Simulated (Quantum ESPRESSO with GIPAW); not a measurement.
## 29Si and 33S NMR of SiS2, calculated

Wanted: NMR shieldings for each site of SiS2.

Calculated with Quantum ESPRESSO with GIPAW 8.0dev (patched build); DFT, PBEsol, plane-wave PAW (pslibrary 1.0.0 recipes), scalar-relativistic, GIPAW; a patched development version of the program.

## 1. The structure

Symmetry: I-42d, No. 122, tetragonal system. The conventional cell has a = 5.420 Å, b = 5.420 Å, c = 8.718 Å, α = 90.00°, β = 90.00°, γ = 90.00°. Nearest to S lie 2 Si at 2.14 Å. Si has 4 S at 2.14 Å nearest. Farther neighbours and most contacts between anions are not listed.

Coordinates:

```cif
data_structure
_symmetry_space_group_name_H-M 'I-42d'
_symmetry_Int_Tables_number 122
_cell_length_a 5.4200
_cell_length_b 5.4200
_cell_length_c 8.7180
_cell_angle_alpha 90.000
_cell_angle_beta 90.000
_cell_angle_gamma 90.000
_cell_volume 256.10
loop_
_atom_site_label
_atom_site_type_symbol
_atom_site_symmetry_multiplicity
_atom_site_Wyckoff_symbol
_atom_site_fract_x
_atom_site_fract_y
_atom_site_fract_z
_atom_site_occupancy
S1 S 8 d 0.25000 0.73002 0.37500 1
Si1 Si 4 a 0.00000 0.50000 0.25000 1
```

The cell is an entry of the Crystallography Open Database; it need not be the form that is stable at ambient conditions.

This structure had its atoms relaxed beforehand (DFT, PBEsol, plane-wave PAW (pslibrary 1.0.0 recipes), Quantum ESPRESSO with GIPAW), starting from the database entry, since shieldings follow bond lengths closely.

## 2. Ground state

GIPAW is a response on top of the ground state, so the wavefunctions come first. Their errors pass straight into the induced current, hence the tight threshold. No empty states are asked for: the response is solved without them. The mesh has a spacing of 0.28 Å⁻¹ at most. The PAW files were made with ld1.x from the pslibrary 1.0.0 recipes, with GIPAW reconstruction switched on.

Input file scf.in:

```
&control
  calculation = 'scf'
  prefix = 'x'
  outdir = './tmp/'
  pseudo_dir = './'
/
&system
  ibrav = 0
  nat = 6
  ntyp = 2
  ecutwfc = 55
  ecutrho = 330
  nbnd = 16
/
&electrons
  conv_thr = 1.0d-10
  mixing_beta = 0.7
  electron_maxstep = 100
/
ATOMIC_SPECIES
  S 32.060 S.pbesol-n-kjpaw_psl.1.0.0-gipaw.UPF
  Si 28.085 Si.pbesol-n-kjpaw_psl.1.0.0-gipaw.UPF
CELL_PARAMETERS angstrom
  -2.71000000 2.71000000 4.35900000
  2.71000000 -2.71000000 4.35900000
  2.71000000 2.71000000 -4.35900000
ATOMIC_POSITIONS crystal
  S 0.10501845 0.62500000 0.98001845
  S 0.87500000 0.89498155 0.51998155
  S 0.64498155 0.12500000 0.01998155
  S 0.37500000 0.35501845 0.48001845
  Si 0.75000000 0.25000000 0.50000000
  Si 0.00000000 -0.00000000 0.00000000
K_POINTS automatic
  6 6 6 0 0 0
```

Started as:

```console
> mpirun -np 4 pw.x -nk 4 -in scf.in > scf.out
```

Output:

```text
using ibrav=0 with symmetry is DISCOURAGED, use correct ibrav instead

     bravais-lattice index     =            0
     lattice parameter (alat)  =      10.9684  a.u.
     unit-cell volume          =     864.1359 (a.u.)^3
     number of atoms/cell      =            6
     number of atomic types    =            2
     number of electrons       =        32.00
     number of Kohn-Sham states=           16
     kinetic-energy cutoff     =      55.0000  Ry
     charge density cutoff     =     330.0000  Ry
     scf convergence threshold =      1.0E-10
     mixing beta               =       0.7000
     number of iterations used =            8  plain     mixing
     Exchange-correlation= SLA-PW-PSX-PSC
                           (   1   4  10   8   0   0   0)
[...]
S                 6.00    32.06000     S ( 1.00)
     Si                4.00    28.08500     Si( 1.00)

      8 Sym. Ops. (no inversion) found ( 4 have fractional translation)
[...]
number of k points=    30
[...]
Dense  grid:    87551 G-vectors     FFT dimensions: (  64,  64,  64)

     Smooth grid:    47547 G-vectors     FFT dimensions: (  60,  60,  54)

     Initial potential from superposition of free atoms

     starting charge      31.9988, renormalised to      32.0000
     Starting wfcs are   24 randomized atomic wfcs

     Self-consistent Calculation

     iteration #  1     ecut=    55.00 Ry     beta= 0.70
     Davidson diagonalization with overlap
     ethr =  1.00E-02,  avg # of iterations =  2.0

     Threshold (ethr) on eigenvalues was too large:
     Diagonalizing with lowered threshold

     Davidson diagonalization with overlap
     ethr =  6.67E-04,  avg # of iterations =  2.1

     total energy              =    -351.47526873 Ry
     estimated scf accuracy    <       0.19551873 Ry

     iteration #  2     ecut=    55.00 Ry     beta= 0.70
     Davidson diagonalization with overlap
     ethr =  6.11E-04,  avg # of iterations =  2.4

     total energy              =    -351.52215006 Ry
     estimated scf accuracy    <       0.05080944 Ry

     iteration #  3     ecut=    55.00 Ry     beta= 0.70
[...]
total energy              =    -351.53030845 Ry
     estimated scf accuracy    <       0.00140365 Ry

[...]
total energy              =    -351.53129661 Ry
[...]
iteration # 12     ecut=    55.00 Ry     beta= 0.70
     Davidson diagonalization with overlap
     ethr =  3.12E-12,  avg # of iterations =  5.1

     total energy              =    -351.53129661 Ry
     estimated scf accuracy    <          3.4E-09 Ry

     iteration # 13     ecut=    55.00 Ry     beta= 0.70
     Davidson diagonalization with overlap
     ethr =  3.12E-12,  avg # of iterations =  3.0

     End of self-consistent calculation
     [one-electron energies left out]

!    total energy              =    -351.53129661 Ry
     total all-electron energy =     -4346.851068 Ry
     estimated scf accuracy    <          1.2E-11 Ry

     The total energy is the sum of the following terms:
     one-electron contribution =       2.06311915 Ry
     hartree contribution      =      14.65055476 Ry
     xc contribution           =     -32.45937403 Ry
     ewald contribution        =     -87.14030744 Ry
     one-center paw contrib.   =    -248.64528906 Ry

     convergence has been achieved in  13 iterations
[...]
JOB DONE.
```

The job ended after 51 s (4 MPI ranks of Arm Neoverse V1, shared host; peak memory 0.7 GiB; 3.4 min of CPU time).

It converged in 13 cycles to an estimated accuracy of 1e-11 Ry, on 30 irreducible k-points.

## 3. GIPAW: job nmr

The job finds the current that a weak uniform field induces (applied as a long wave, q_gipaw) and the field that this current makes at each nucleus. On atoms with p or d valence electrons much of the paramagnetic part arises close to the nucleus, where the PAW partial waves rebuild the true states. pawproj makes the reconstruction use the PAW data sets' own projectors.

Input file nmr.in:

```
&inputgipaw
  job = 'nmr'
  prefix = 'x'
  tmp_dir = './tmp/'
  restart_mode = 'from_scratch'
  verbosity = 'low'
  q_gipaw = 0.01
  spline_ps = .true.
  conv_threshold = 1.0d-11
  use_nmr_macroscopic_shape = .false.
  pawproj(1) = .true.
  pawproj(2) = .true.
/
```

Started as:

```console
> mpirun -np 4 gipaw.x -in nmr.in > nmr.out
```

Output:

```text
[banner, memory and clock lines left out]
[a note of our patched build left out]

     Parallelizing q-star over 1 images

     IMPORTANT: XC functional enforced from input :
     Exchange-correlation= PBESOL
                           (   1   4  10   8   0   0   0)
     Any further DFT definition will be discarded
     Please, verify this is what you really want

[...]
alpha_pv=     28.7026 eV

     spline_ps is .false., expect some extrapolation errors

     q-space interpolation up to    66.00 Rydberg

     GIPAW job: nmr
     NMR macroscopic correction: no
[...]
Computing the magnetic susceptibility     isolve=0    ethr=  0.1000E-10
     Starting from scratch
     k-point #    1 of    30      pool #  1    cpu time:       1.2
[...]
End of magnetic susceptibility calculation

     f-sum rule (1st term):
           -34.2458         -0.0000          0.0000
            -0.0000        -34.2458         -0.0000
             0.0000          0.0000        -34.2308

     f-sum rule (2nd term):
            -0.4705          0.0000         -0.0000
             0.0000         -0.4705         -0.0000
            -0.0000         -0.0000         -0.4858

     f-sum rule (should be   -34.7165):
           -34.7163         -0.0000          0.0000
            -0.0000        -34.7163         -0.0000
             0.0000          0.0000        -34.7166

[... susceptibilities left out ...]
     Contributions to the NMR chemical shifts: -------------------------------

     Macroscopic shape contribution in ppm:                    0.00
             0.0000          0.0000          0.0000
             0.0000          0.0000          0.0000
             0.0000          0.0000          0.0000

     Core contribution in ppm:

     Atom  1  S   pos: (  0.700351  0.214792 -0.187751)  core sigma:         978.84
     Atom  2  S   pos: (  0.252109  0.233450  0.938755)  core sigma:         978.84
     Atom  3  S   pos: ( -0.233450  0.252109  0.563253)  core sigma:         978.84
     Atom  4  S   pos: (  0.214792  0.233450  0.187751)  core sigma:         978.84
     Atom  5  Si  pos: (  0.000000  0.466901  0.375502)  core sigma:         836.91
     Atom  6  Si  pos: (  0.000000  0.000000  0.000000)  core sigma:         836.91

     Bare contribution in ppm:

     Atom  1  S   pos: (  0.700351  0.214792 -0.187751)  bare sigma:          15.66
[...]
Atom  2  S   pos: (  0.252109  0.233450  0.938755)  bare sigma:          15.66
[...]
Atom  3  S   pos: ( -0.233450  0.252109  0.563253)  bare sigma:          15.66
[...]
Atom  4  S   pos: (  0.214792  0.233450  0.187751)  bare sigma:          15.66
[...]
Atom  5  Si  pos: (  0.000000  0.466901  0.375502)  bare sigma:         -29.70
[...]
Atom  6  Si  pos: (  0.000000  0.000000  0.000000)  bare sigma:         -29.70
[...]
Diamagnetic contribution in ppm:

     Atom  1  S   pos: (  0.700351  0.214792 -0.187751)  dia sigma:          -5.54
[...]
Atom  2  S   pos: (  0.252109  0.233450  0.938755)  dia sigma:          -5.54
[...]
Atom  3  S   pos: ( -0.233450  0.252109  0.563253)  dia sigma:          -5.54
[...]
Atom  4  S   pos: (  0.214792  0.233450  0.187751)  dia sigma:          -5.54
[...]
Atom  5  Si  pos: (  0.000000  0.466901  0.375502)  dia sigma:           1.61
[...]
Atom  6  Si  pos: (  0.000000  0.000000  0.000000)  dia sigma:           1.61
[...]
Paramagnetic contribution in ppm:

     Atom  1  S   pos: (  0.700351  0.214792 -0.187751)  para sigma:        -701.23
[...]
Atom  2  S   pos: (  0.252109  0.233450  0.938755)  para sigma:        -701.23
[...]
Atom  3  S   pos: ( -0.233450  0.252109  0.563253)  para sigma:        -701.23
[...]
Atom  4  S   pos: (  0.214792  0.233450  0.187751)  para sigma:        -701.23
[...]
Atom  5  Si  pos: (  0.000000  0.466901  0.375502)  para sigma:        -523.02
[...]
Atom  6  Si  pos: (  0.000000  0.000000  0.000000)  para sigma:        -523.02
[...]
Paramagnetic US occ-occ contribution in ppm:

     Atom  1  S   pos: (  0.700351  0.214792 -0.187751)  para_oo sigma:          -2.27
[...]
Atom  2  S   pos: (  0.252109  0.233450  0.938755)  para_oo sigma:          -2.27
[...]
Atom  3  S   pos: ( -0.233450  0.252109  0.563253)  para_oo sigma:          -2.27
[...]
Atom  4  S   pos: (  0.214792  0.233450  0.187751)  para_oo sigma:          -2.27
[...]
Atom  5  Si  pos: (  0.000000  0.466901  0.375502)  para_oo sigma:          -2.30
[...]
Atom  6  Si  pos: (  0.000000  0.000000  0.000000)  para_oo sigma:          -2.30
[...]
Paramagnetic US L_R Q_R contribution in ppm:

     Atom  1  S   pos: (  0.700351  0.214792 -0.187751)  para_lq sigma:         125.45
[...]
Atom  2  S   pos: (  0.252109  0.233450  0.938755)  para_lq sigma:         125.45
[...]
Atom  3  S   pos: ( -0.233450  0.252109  0.563253)  para_lq sigma:         125.45
[...]
Atom  4  S   pos: (  0.214792  0.233450  0.187751)  para_lq sigma:         125.45
[...]
Atom  5  Si  pos: (  0.000000  0.466901  0.375502)  para_lq sigma:          25.69
[...]
Atom  6  Si  pos: (  0.000000  0.000000  0.000000)  para_lq sigma:          25.69
[...]
Total NMR chemical shifts in ppm: ---------------------------------------
     (adopting the Simpson convention for anisotropy and asymmetry)-----------

     Atom  1  S   pos: (  0.700351  0.214792 -0.187751)  Total sigma:         410.91
           448.7614          0.0000         60.1479
            -0.0000        342.9700         -0.0000
            -2.4389          0.0000        441.0131

     S       1    anisotropy:   -101.92    eta:    0.8570
[...]
Atom  2  S   pos: (  0.252109  0.233450  0.938755)  Total sigma:         410.91
[... its tensor is left out ...]
     Atom  3  S   pos: ( -0.233450  0.252109  0.563253)  Total sigma:         410.91
[... its tensor is left out ...]
     Atom  4  S   pos: (  0.214792  0.233450  0.187751)  Total sigma:         410.91
[... its tensor is left out ...]
     Atom  5  Si  pos: (  0.000000  0.466901  0.375502)  Total sigma:         309.18
           287.8153         34.6663         -0.0000
           -34.6663        287.8153          0.0000
            -0.0000          0.0000        351.9157

     Si      5    anisotropy:     64.10    eta:    0.0000
[...]
Atom  6  Si  pos: (  0.000000  0.000000  0.000000)  Total sigma:         309.18
[... its tensor is left out ...]
```

Elapsed: 9.2 min, on 4 MPI ranks; peak memory 0.44 GiB; 37 min of CPU time.

The f-sum rule is met to 2.0e-4 of 34.7 (5.8e-4 %). Converged shieldings require that this miss be small, but a small miss does not prove them.

From the symmetric part of each tensor, with principal values σ11 ≤ σ22 ≤ σ33: σ_iso is their mean, the span is σ33 − σ11 and the skew 3(σ_iso − σ22)/span. (gipaw.x prints an anisotropy in another convention.)

| site | atom no. | atoms in cell | σ_iso (ppm) | span (ppm) | skew |
| --- | --- | --- | --- | --- | --- |
| S | 1 | 4 | 410.9 | 131.0 | -0.11 |
| Si | 5 | 2 | 309.2 | 64.1 | 1.00 |

The macroscopic shape term is switched off. For a spherical sample the valence susceptibility of this run would add about 9 ppm to every site, a rough estimate, since the susceptibility converges slowly and lacks part of the PAW terms. Differences within the crystal don't depend on it, but shieldings of different compounds can't be compared to better than a few ppm without it.

An axis of order three or more runs through Si, so two principal values coincide and the skew is ±1. In this run the largest span is that of S (site symmetry 2), with principal values 343.0, 415.8 and 474.0 ppm.

33S also has a quadrupolar coupling here. It is not given: on PAW files the efg job of this gipaw.x leaves out the augmentation charge of neighbouring atoms and can miss by tens of per cent.

## 4. Sites, surroundings and shifts

Covalently bonded atoms count as neighbours within 1.18 times the sum of their radii. Otherwise a cation's neighbours lie within 1.2 times its shortest bond (1.3 for large cations, each anion's radius taken off where they differ), and an anion's are the cations that count it.

```csv
site,atom no.,atoms in cell,surroundings,bonds (Å),σ_iso (ppm)
S,1,4,bound to Si2,2.140,410.9
Si,5,2,SiS4,2.140,309.2
```

## 5. Summary of results

| Item | Value |
| --- | --- |
| 29Si shielding without shape term | 309.2 ppm |
| 33S shielding without shape term | 410.9 ppm |

In words: 29Si has one site (SiS4), with isotropic shielding 309.2 ppm (shape term left out). A shift needs a reference, δ = σ_ref − σ, fixed on measured compounds; for 29Si of this kind at this level too few were at hand, or they scattered too widely about a line, so none is given. No sound run at another cutoff or mesh is at hand, so convergence rests on the f-sum rule and on experience with these files. This build of gipaw.x prints that it is not audited and that its numbers are no references by themselves. It also reports spline_ps as false although the input sets it; why was not traced.

[Banner, clock, file and message-heading lines were taken out of the pw.x and gipaw.x logs.]

[Logs are printed without paths, hosts, clocks, repeated set-up lines and the standing remarks that a program may print on its own settings, such as how far it seeks lower states.]

[Hosts, paths, dates, database ids (printed as entryN), source tags and the programs' standing remarks are cut or masked in the printed files.]

[Where no reference line passes its bar on scatter, no shift is given, so a measured shift of this compound may stand uncompared.]
